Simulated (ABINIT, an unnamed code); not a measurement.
# MgS (F-43m): elastic constants by linear response, part 3 of 3

Aim: elastic and dielectric response of MgS (F-43m).

ABINIT 10.8.3; DFT LDA, scalar-relativistic, plane waves, PseudoDojo norm-conserving pseudopotentials.

So far, mean static dielectric tensor (ions relaxed, fixed cell): step 7 (zone-centre analysis) 6.64.

### 8. Finite strains in the unnamed code

Finite strains of the cell give the same constants by another road.

This step: DFT LDA, scalar-relativistic, plane waves, PseudoDojo norm-conserving pseudopotentials (unnamed code).

Input file input.yaml:

```yaml
crystal:
  lattice:
    - [-2.7981932368, 0.0, 2.7981932368]
    - [0.0, 2.7981932368, 2.7981932368]
    - [-2.7981932368, 2.7981932368, 0.0]
  atoms:
    - { symbol: Mg, position: [0.0, 0.0, 0.0] }
    - { symbol: S, position: [0.75, 0.75, 0.75] }
kpoints:
  mp_grid: { grid: [8, 8, 8] }
hamiltonian:
  xc: lda
  pseudopotentials: { kind: nc, accuracy: standard }
scf:
  occupations: { method: fixed }
output:
  forces: true
  stress: true
  eigenvalues: true
basis:
  ecutwfc: 1278.935
elastic:
  mode: relaxed_ion
```

The run is started by

```sh
dft run input.yaml --threads 4 --pin off --max-ram 8192MiB --backend cpu --events-out ev --progress --plain --runs-dir out
```

What it wrote:

```text
Engine: dft, aarch64-unknown-linux-gnu
Pseudopotentials: kind: nc
Pseudopotential: Mg, nc, valence charge 10, recommended cutoff 1142.878222 eV (normal), Mg.nc.paw (PseudoDojo's, or run here from an input of PseudoDojo's; its table is named by hamiltonian.pseudopotentials.accuracy)
Pseudopotential: S, nc, valence charge 6, recommended cutoff 734.707429 eV (normal), S.nc.paw (PseudoDojo's, or run here from an input of PseudoDojo's; its table is named by hamiltonian.pseudopotentials.accuracy)
Functional definition: SPW92
  exchange = slater_x
  correlation = pw_c
Crystal: 2 atoms, lattice volume = 43.819 Å³
Basis set: ecut = 1278.935 eV, 4573 PW (Γ)
Bands: 12, of which v1, the nominal top of the filled ones, is band 8 counted from 1 (7 counted from 0)
Symmetry: 24 space group operations
Space group: F-43m (ITA 216), of the structure as read, at distance tolerance 3.5e-5 Å
k-points: 29 of 512 (time reversal used)
Non-local potential: Mg, projectors of the file, l = 0: 2, l = 1: 2
Non-local potential: S, projectors of the file, l = 0: 2, l = 1: 2, l = 2: 2
Initial density: superposition of atomic densities (chi_scale 0.1, normalization cell, long waves kept (reshape's long-wave potential 0.00 eV rms))
Initial wavefunctions: pseudopotential atomic-orbital guess
Functional: x = slater, c = lda
SCF iter   1: F=—  HF=-1917.107029 eV  |F-HF|=—  |Δ(HF+E_count)|=         —  Δρ=4.49e-2  dr2=6.71e-1  ethr=3.10e-3  ⟨swp⟩=5.0  Hψ=1965  notcnv=0  defer=43
preconditioner: auto → none  [insulator: Δε(μ)=3.636 eV  Ē_g=11.351 eV  n_scr=14 (ndim 8)  ℏωp=15.9 eV  f_vac=0.000  ε∞_Penn≈3.0]
SCF iter   2: F=—  HF=-1916.874014 eV  |F-HF|=—  |Δ(HF+E_count)|=   2.33e-1  Δρ=1.61e-2  dr2=6.96e-2  ethr=3.10e-3  ⟨swp⟩=3.0  Hψ=875  notcnv=0  defer=56
SCF iter   3: F=—  HF=-1916.856977 eV  |F-HF|=—  |Δ(HF+E_count)|=   1.70e-2  Δρ=4.74e-3  dr2=6.43e-3  ethr=4.35e-4  ⟨swp⟩=3.2  Hψ=652  notcnv=0  defer=54
SCF iter   4: F=—  HF=-1916.856074 eV  |F-HF|=—  |Δ(HF+E_count)|=   9.03e-4  Δρ=1.23e-3  dr2=2.35e-4  ethr=4.02e-5  ⟨swp⟩=2.2  Hψ=487  notcnv=0  defer=54
SCF iter   5: F=—  HF=-1916.856098 eV  |F-HF|=—  |Δ(HF+E_count)|=   2.43e-5  Δρ=7.98e-5  dr2=1.44e-6  ethr=1.47e-6  ⟨swp⟩=2.0  Hψ=432  notcnv=0  defer=54
SCF iter   6: F=—  HF=-1916.856045 eV  |F-HF|=—  |Δ(HF+E_count)|=   5.32e-5  Δρ=1.24e-5  dr2=3.13e-8  ethr=9.02e-9  ⟨swp⟩=2.8  Hψ=574  notcnv=0  defer=44
SCF iter   7: F=—  HF=-1916.856045 eV  |F-HF|=—  |Δ(HF+E_count)|=   9.43e-9  Δρ=1.14e-6  dr2=2.45e-10  ethr=1.96e-10  ⟨swp⟩=2.6  Hψ=515  notcnv=0  defer=44
SCF iter   8: F=—  HF=-1916.856045 eV  |F-HF|=—  |Δ(HF+E_count)|=  5.02e-11  Δρ=1.16e-7  dr2=3.44e-12  ethr=1.53e-12  ⟨swp⟩=2.3  Hψ=552  notcnv=0  defer=44
SCF iter   9: F=-1916.856045 eV  HF=-1916.856045 eV  |F-HF|=9.09e-13  |Δ(HF+E_count)|=  1.36e-12  Δρ=2.06e-8  dr2=6.47e-14  ethr=1.00e-12  ⟨swp⟩=8.9  Hψ=2248  notcnv=0
SCF 1 converged in 9 iterations: F = -1916.856045 eV  dr2 = 6.47e-14
Crystal: 2 atoms, lattice volume = 43.644 Å³
Symmetry: 8 space group operations
k-points: 59 of 512 (time reversal used)
Initial density: handed on by an earlier stage of this run
Initial wavefunctions: those handed on with the density
iter 1 solved again at ethr=5.61e-7 eV; its pass at ethr=3.10e-3 eV (dr2=8.98e-5 eV) is discarded
SCF iter   1: F=—  HF=-1916.855952 eV  |F-HF|=—  |Δ(HF+E_count)|=         —  Δρ=2.35e-4  dr2=3.15e-5  ethr=5.61e-7  ⟨swp⟩=3.6  Hψ=4879  notcnv=0  defer=111
preconditioner: auto → none  [insulator: Δε(μ)=3.367 eV  Ē_g=11.150 eV  n_scr=14 (ndim 8)  ℏωp=15.9 eV  f_vac=0.011  ε∞_Penn≈3.0]
SCF iter   2: F=—  HF=-1916.855946 eV  |F-HF|=—  |Δ(HF+E_count)|=   6.02e-6  Δρ=1.01e-4  dr2=4.34e-6  ethr=1.97e-7  ⟨swp⟩=2.1  Hψ=924  notcnv=0  defer=92
SCF iter   3: F=—  HF=-1916.855946 eV  |F-HF|=—  |Δ(HF+E_count)|=   1.29e-7  Δρ=3.48e-5  dr2=3.82e-7  ethr=2.71e-8  ⟨swp⟩=2.1  Hψ=1115  notcnv=0  defer=29
SCF iter   4: F=—  HF=-1916.855888 eV  |F-HF|=—  |Δ(HF+E_count)|=   5.78e-5  Δρ=7.77e-6  dr2=1.14e-8  ethr=2.39e-9  ⟨swp⟩=2.2  Hψ=912  notcnv=0  defer=3
SCF iter   5: F=—  HF=-1916.855888 eV  |F-HF|=—  |Δ(HF+E_count)|=   2.11e-9  Δρ=1.03e-6  dr2=1.38e-10  ethr=7.13e-11  ⟨swp⟩=2.5  Hψ=1192  notcnv=0  defer=3
SCF iter   6: F=—  HF=-1916.855888 eV  |F-HF|=—  |Δ(HF+E_count)|=  1.05e-11  Δρ=3.15e-7  dr2=1.32e-11  ethr=8.63e-13 (applied; sched 1.00e-12)  ⟨swp⟩=2.4  Hψ=1035  notcnv=0  defer=3
SCF iter   7: F=—  HF=-1916.855888 eV  |F-HF|=—  |Δ(HF+E_count)|=  7.50e-12  Δρ=3.40e-8  dr2=1.82e-13  ethr=8.26e-14 (applied; sched 1.00e-12)  ⟨swp⟩=2.0  Hψ=1071  notcnv=0  defer=3
SCF iter   8: F=-1916.855888 eV  HF=-1916.855888 eV  |F-HF|=4.55e-13  |Δ(HF+E_count)|=  4.55e-13  Δρ=1.85e-9  dr2=1.23e-15  ethr=1.00e-12  ⟨swp⟩=5.0  Hψ=2488  notcnv=0
SCF 2 converged in 8 iterations: F = -1916.855888 eV  dr2 = 1.23e-15
Crystal: 2 atoms, lattice volume = 43.994 Å³
Basis set: ecut = 1278.935 eV, 4597 PW (Γ)
iter 1 solved again at ethr=1.38e-11 eV; its pass at ethr=3.10e-3 eV (dr2=2.21e-9 eV) is discarded
SCF iter   1: F=—  HF=-1916.855876 eV  |F-HF|=—  |Δ(HF+E_count)|=         —  Δρ=2.48e-6  dr2=1.92e-9  ethr=1.38e-11  ⟨swp⟩=3.6  Hψ=4608  notcnv=0  defer=62
preconditioner: auto → none  [insulator: Δε(μ)=3.327 eV  Ē_g=11.110 eV  n_scr=14 (ndim 8)  ℏωp=15.8 eV  f_vac=0.012  ε∞_Penn≈3.0]
SCF iter   2: F=—  HF=-1916.855876 eV  |F-HF|=—  |Δ(HF+E_count)|=  7.78e-11  Δρ=1.15e-6  dr2=3.30e-10  ethr=1.20e-11  ⟨swp⟩=2.1  Hψ=835  notcnv=0  defer=62
SCF iter   3: F=—  HF=-1916.855876 eV  |F-HF|=—  |Δ(HF+E_count)|=  1.14e-10  Δρ=3.41e-7  dr2=3.96e-11  ethr=2.06e-12  ⟨swp⟩=1.9  Hψ=844  notcnv=0  defer=62
SCF iter   4: F=—  HF=-1916.855876 eV  |F-HF|=—  |Δ(HF+E_count)|=  1.82e-12  Δρ=6.02e-8  dr2=7.90e-13  ethr=2.48e-13 (applied; sched 1.00e-12)  ⟨swp⟩=2.0  Hψ=921  notcnv=0  defer=62
SCF iter   5: F=—  HF=-1916.855876 eV  |F-HF|=—  |Δ(HF+E_count)|=  4.55e-13  Δρ=4.59e-8  dr2=4.13e-13  ethr=1.00e-12  ⟨swp⟩=6.0  Hψ=2708  notcnv=0
SCF iter   6: F=-1916.855876 eV  HF=-1916.855876 eV  |F-HF|=6.82e-13  |Δ(HF+E_count)|=    0.00e0  Δρ=1.31e-8  dr2=3.74e-14  ethr=1.00e-12  ⟨swp⟩=4.0  Hψ=2928  notcnv=0
SCF 3 converged in 6 iterations: F = -1916.855876 eV  dr2 = 3.74e-14
Crystal: 2 atoms, lattice volume = 43.907 Å³
SCF iter   1: F=—  HF=-1916.856002 eV  |F-HF|=—  |Δ(HF+E_count)|=         —  Δρ=8.40e-8  dr2=1.43e-13  ethr=1.00e-12  ⟨swp⟩=8.2  Hψ=4634  notcnv=0  defer=80
preconditioner: auto → none  [insulator: Δε(μ)=3.339 eV  Ē_g=11.122 eV  n_scr=14 (ndim 8)  ℏωp=15.9 eV  f_vac=0.012  ε∞_Penn≈3.0]
[...]
SCF 8 converged in 8 iterations: F = -1916.855982 eV  dr2 = 5.80e-15
relax step   3: F+E_penalty+E_count = -1916.85598223 eV  Δ(F+E_penalty+E_count) = -1.759e-5 eV  max|allowed force component| = 5.465e-7 eV/Å  Δτ_max = 0.0012 Å  (8 SCF iters, accepted)
[...]
relax step   1: F+E_penalty+E_count = -1916.85601478 eV  Δ(F+E_penalty+E_count) = +0.000e0 eV  max|allowed force component| = 1.334e-2 eV/Å  Δτ_max = 0.0000 Å  (9 SCF iters, accepted)
[...]
relax step   2: F+E_penalty+E_count = -1916.85602962 eV  Δ(F+E_penalty+E_count) = -1.484e-5 eV  max|allowed force component| = 5.260e-7 eV/Å  Δτ_max = 0.0011 Å  (7 SCF iters, accepted)
[...]
relax step   1: F+E_penalty+E_count = -1916.85601478 eV  Δ(F+E_penalty+E_count) = +0.000e0 eV  max|allowed force component| = 1.334e-2 eV/Å  Δτ_max = 0.0000 Å  (9 SCF iters, accepted)
[...]
relax step   2: F+E_penalty+E_count = -1916.85602962 eV  Δ(F+E_penalty+E_count) = -1.484e-5 eV  max|allowed force component| = 1.143e-8 eV/Å  Δτ_max = 0.0011 Å  (7 SCF iters, accepted)
[...]
relax step   1: F+E_penalty+E_count = -1916.85592286 eV  Δ(F+E_penalty+E_count) = +0.000e0 eV  max|allowed force component| = 2.667e-2 eV/Å  Δτ_max = 0.0000 Å  (9 SCF iters, accepted)
iter 1 solved again at ethr=1.23e-7 eV; its pass at ethr=3.10e-3 eV (dr2=1.96e-5 eV) is discarded
SCF iter   1: F=—  HF=-1916.856048 eV  |F-HF|=—  |Δ(HF+E_count)|=         —  Δρ=2.87e-4  dr2=2.05e-5  ethr=1.23e-7  ⟨swp⟩=3.1  Hψ=7317  notcnv=0  defer=188
SCF iter   2: F=—  HF=-1916.856061 eV  |F-HF|=—  |Δ(HF+E_count)|=   1.29e-5  Δρ=1.20e-4  dr2=1.87e-6  ethr=1.23e-7  ⟨swp⟩=2.4  Hψ=1566  notcnv=0  defer=159
SCF iter   3: F=—  HF=-1916.855982 eV  |F-HF|=—  |Δ(HF+E_count)|=   7.85e-5  Δρ=3.21e-5  dr2=1.05e-7  ethr=1.17e-8  ⟨swp⟩=2.3  Hψ=1532  notcnv=0  defer=17
SCF iter   4: F=—  HF=-1916.855982 eV  |F-HF|=—  |Δ(HF+E_count)|=   7.92e-9  Δρ=6.93e-6  dr2=4.62e-9  ethr=6.57e-10  ⟨swp⟩=2.0  Hψ=1362  notcnv=0  defer=17
SCF iter   5: F=—  HF=-1916.855982 eV  |F-HF|=—  |Δ(HF+E_count)|=  2.85e-10  Δρ=3.48e-7  dr2=4.62e-11  ethr=2.89e-11  ⟨swp⟩=1.8  Hψ=1354  notcnv=0  defer=17
SCF iter   6: F=—  HF=-1916.855982 eV  |F-HF|=—  |Δ(HF+E_count)|=  7.28e-12  Δρ=1.37e-7  dr2=4.91e-12  ethr=2.89e-13 (applied; sched 1.00e-12)  ⟨swp⟩=2.2  Hψ=1823  notcnv=0  defer=17
SCF iter   7: F=—  HF=-1916.855982 eV  |F-HF|=—  |Δ(HF+E_count)|=  2.27e-12  Δρ=5.02e-8  dr2=4.98e-13  ethr=3.07e-14 (applied; sched 1.00e-12)  ⟨swp⟩=2.6  Hψ=1675  notcnv=0  defer=17
SCF iter   8: F=-1916.855982 eV  HF=-1916.855982 eV  |F-HF|=1.14e-12  |Δ(HF+E_count)|=  2.27e-13  Δρ=1.43e-8  dr2=2.63e-14  ethr=1.00e-12  ⟨swp⟩=5.0  Hψ=4026  notcnv=0
SCF 17 converged in 8 iterations: F = -1916.855982 eV  dr2 = 2.63e-14
relax step   2: F+E_penalty+E_count = -1916.85598223 eV  Δ(F+E_penalty+E_count) = -5.937e-5 eV  max|allowed force component| = 1.456e-6 eV/Å  Δτ_max = 0.0022 Å  (8 SCF iters, accepted)
iter 1 solved again at ethr=1.00e-12 eV; its pass at ethr=3.10e-3 eV (dr2=7.61e-13 eV) is discarded
SCF iter   1: F=—  HF=-1916.855982 eV  |F-HF|=—  |Δ(HF+E_count)|=         —  Δρ=1.46e-8  dr2=2.95e-14  ethr=1.00e-12  ⟨swp⟩=2.5  Hψ=6799  notcnv=0  defer=3
SCF iter   2: F=-1916.855982 eV  HF=-1916.855982 eV  |F-HF|=1.36e-12  |Δ(HF+E_count)|=  2.27e-13  Δρ=6.01e-9  dr2=3.45e-15  ethr=1.00e-12  ⟨swp⟩=5.5  Hψ=4011  notcnv=0
SCF 18 converged in 2 iterations: F = -1916.855982 eV  dr2 = 3.45e-15
SCF converged after 9 iterations
Free energy (F): -1916.856045 eV
Harris-Foulkes:  -1916.856045 eV  (|F-HF|=9.09e-13)
Internal energy: -1916.856045 eV  (E = F + TS)
E sigma→0 (E₀):  -1916.856045 eV
Fermi energy:    3.202621 eV
--- Per-component energies (eV) ---
  E_band       = -367.519180
  E_kinetic    = 1027.399607
  E_local      = -1954.755098  (includes V_loc(G=0)·N_el)
  E_nonlocal   = -452.846254
  E_hartree    = 686.120099
  E_xc         = -296.776515
  E_vxc        = -359.557627  (∫ρ·V_xc dr)
  E_ewald      = -925.997884
  E_smearing   = -0.000000  (= −TS)
  E_closure    = -0.000000  (closes the sum)
  Σ components = -1916.856045   (vs F -1916.856045, Δ=0.00e0)
--- Forces (eV/Å), atoms counted from 1 ---
  atom   1  Mg     0.00000000     0.00000000     0.00000000
  atom   2  S     -0.00000000    -0.00000000     0.00000000
  max |Σ_I F_I| component: 6.01e-17 eV/Å
--- Stress (GPa, compression-positive) ---
       -0.005570       0.000000       0.000000
       -0.000000      -0.005570       0.000000
        0.000000       0.000000      -0.005570
  P = ⅓ Tr σ = -0.0056 GPa (-0.056 kbar)
--- Band table (eV; the first three rows and the last of 29) ---
  k-point 0: bands = [... 4 lower, -8.1738, 3.2026, 3.2026, 3.2026, 6.5538, 11.0307, 11.0307, 11.0307]
  k-point 1: bands = [... 4 lower, -8.0777, 2.4700, 3.1460, 3.1460, 7.2444, 10.8477, 11.2142, 11.2142]
  k-point 2: bands = [... 4 lower, -7.8277, 1.2277, 3.0185, 3.0185, 8.0878, 10.9213, 11.2475, 11.2475]
  k-point 28: bands = [... 4 lower, -7.1606, 0.7734, 1.2305, 1.7703, 8.5747, 11.1399, 11.2458, 11.6470]
--- Elastic constants: 2 strain directions × 4 members + reference (group order 24) ---
  dense FFT box of the reference and of every strained cell: 48×48×48
  strains applied: 11, 23; error gains: componentwise 1.00 (the most a stress slope's error grows in a printed constant), spectral 1.73 (1 for all six strains in a standard setting)
  C = ∂σ_k/∂η_j (tension-positive GPa; Voigt order 11 22 33 23 13 12):
        74.579     54.765     54.765     -0.000      0.000     -0.000
        54.765     74.579     54.765     -0.000      0.000      0.000
        54.765     54.765     74.579     -0.000     -0.000     -0.000
         0.000     -0.000     -0.000     28.807     -0.000      0.000
         0.000      0.000      0.000      0.000     28.807     -0.000
        -0.000      0.000     -0.000     -0.000     -0.000     28.807
  reference stress σ⁰ (GPa):      0.006      0.006      0.006     -0.000     -0.000      0.000
  C* (energy form; C + prestress term) asymmetry max|C*_kj − C*_jk| = 1.421e-14 GPa — a small one proves nothing (zero by symmetry where the batch's group is 432, −43m or m−3m); a large one is finite-difference/SCF noise where every solve meets its electron count
  moduli (Voigt/Reuss/Hill, GPa): K = 61.37/61.37/61.37   G = 21.25/16.34/18.79   E = 51.16   ν = 0.361
  mechanically stable: yes (min eigenvalue of sym C = 19.81 GPa)
  strain η (Voigt 11):  stress-route row diagonal C_11 = 74.58 GPa, energy-path curvature d²(F+E_count+ΔE)/dδ²/Ω₀ = 74.58 GPa
    cells at ±δ against ±2δ: C21 54.77 and 54.77 GPa, apart by 0.00 % of the column's largest entry
         δ    σ_11 (GPa)             F (eV)   n_scf  n_hpsi   n_pw
    -4.000e-3      -0.2933       -1916.8558878       8   14134   4573   relax 0 steps, max|allowed force component| 6.07e-17 eV/Å
    -2.000e-3      -0.1437       -1916.8560073       2    9161   4573   relax 0 steps, max|allowed force component| 7.81e-17 eV/Å
     2.000e-3       0.1546       -1916.8560016       2    8787   4584   relax 0 steps, max|allowed force component| 8.15e-17 eV/Å
     4.000e-3       0.3034       -1916.8558765       6   13359   4605   relax 0 steps, max|allowed force component| 6.59e-17 eV/Å
  strain η (Voigt 23):  stress-route row diagonal C_44 = 28.81 GPa, energy-path curvature d²(F+E_count+ΔE)/dδ²/Ω₀ = 28.80 GPa
    cells at ±δ against ±2δ: C44 28.81 and 28.81 GPa, apart by 0.00 % of the column's largest entry
         δ    σ_23 (GPa)             F (eV)   n_scf  n_hpsi   n_pw
    -4.000e-3      -0.1152       -1916.8559822       2   11606   4585   relax 3 steps, max|allowed force component| 5.47e-7 eV/Å
    -2.000e-3      -0.0576       -1916.8560296       2   11631   4573   relax 2 steps, max|allowed force component| 5.26e-7 eV/Å
     2.000e-3       0.0576       -1916.8560296       2   11646   4573   relax 2 steps, max|allowed force component| 1.14e-8 eV/Å
     4.000e-3       0.1152       -1916.8559822       2   11629   4585   relax 2 steps, max|allowed force component| 1.46e-6 eV/Å
```

The job ended after 44 s (4 threads of Arm Neoverse V2, shared host; peak memory 0.65 GiB).

This step gave:

- pressure: -0.005570 GPa

The Voigt bulk modulus by finite strains is 61.37 GPa.

### 9. Side by side

The two runs side by side. Further quantities:

```csv
quantity,ABINIT,unnamed code
C11 (GPa),74.59,74.58
C12 (GPa),54.77,54.76
C13 (GPa),54.77,54.76
C22 (GPa),74.59,74.58
C23 (GPa),54.77,54.76
C33 (GPa),74.59,74.58
C44 (GPa),28.81,28.81
C55 (GPa),28.81,28.81
C66 (GPa),28.81,28.81
```

### 10. What came out

```json
{"space group after relaxation": "F-43m", "volume per atom": "21.9 Å³", "highest optical zone-centre mode (no LO-TO term)": "343.3 cm⁻¹", "highest mode moved by the LO-TO term": "430.9 cm⁻¹", "mean high-frequency dielectric constant": "4.21", "largest Born charge in size (third of the trace)": "1.88 e", "mean static dielectric constant": "6.64", "C11, C33, C44, C12 (relaxed ions)": "74.59, 74.59, 28.81, 54.77 GPa", "imaginary optical modes at the zone centre (no q mesh in this session)": "none"}
```

What this shows: MgS (F-43m) has a bulk modulus of 61.38 GPa (Voigt mean, relaxed ions). Its largest piezoelectric constant is 0.34 C/m² in size. At the LDA level the optical modes of MgS (F-43m) at the zone centre (no LO-TO term) lie at 343 cm⁻¹. Along the directions run, the highest mode that the macroscopic field moves lies at 431 cm⁻¹. Lattice motion raises the mean dielectric constant from 4.213 to 6.636. Letting the ions relax under strain lowers the stiffness by up to 27 GPa. Strain response and finite strains agree within 0.0 % of the largest constant. The Born charge of Mg is 1.874 e against a formal charge of +2, close to the ionic value. The Lyddane-Sachs-Teller relation holds: (ωLO/ωTO)² is 1.58 and ε₀/ε∞ is 1.58. These are harmonic frequencies at zero temperature: anharmonic shifts and linewidths and thermal expansion are left out. The structure comes from a database and need not be the phase that is stable at ambient conditions.

[Host names and launcher messages were left out of these logs when they were recorded.]

[Logs are printed without paths, hosts, clocks, repeated set-up lines and the standing remarks that a program may print on its own settings, such as how far it seeks lower states.]

[Hosts, paths, dates, database ids (printed as entryN), source tags and the programs' standing remarks are cut or masked in the printed files.]
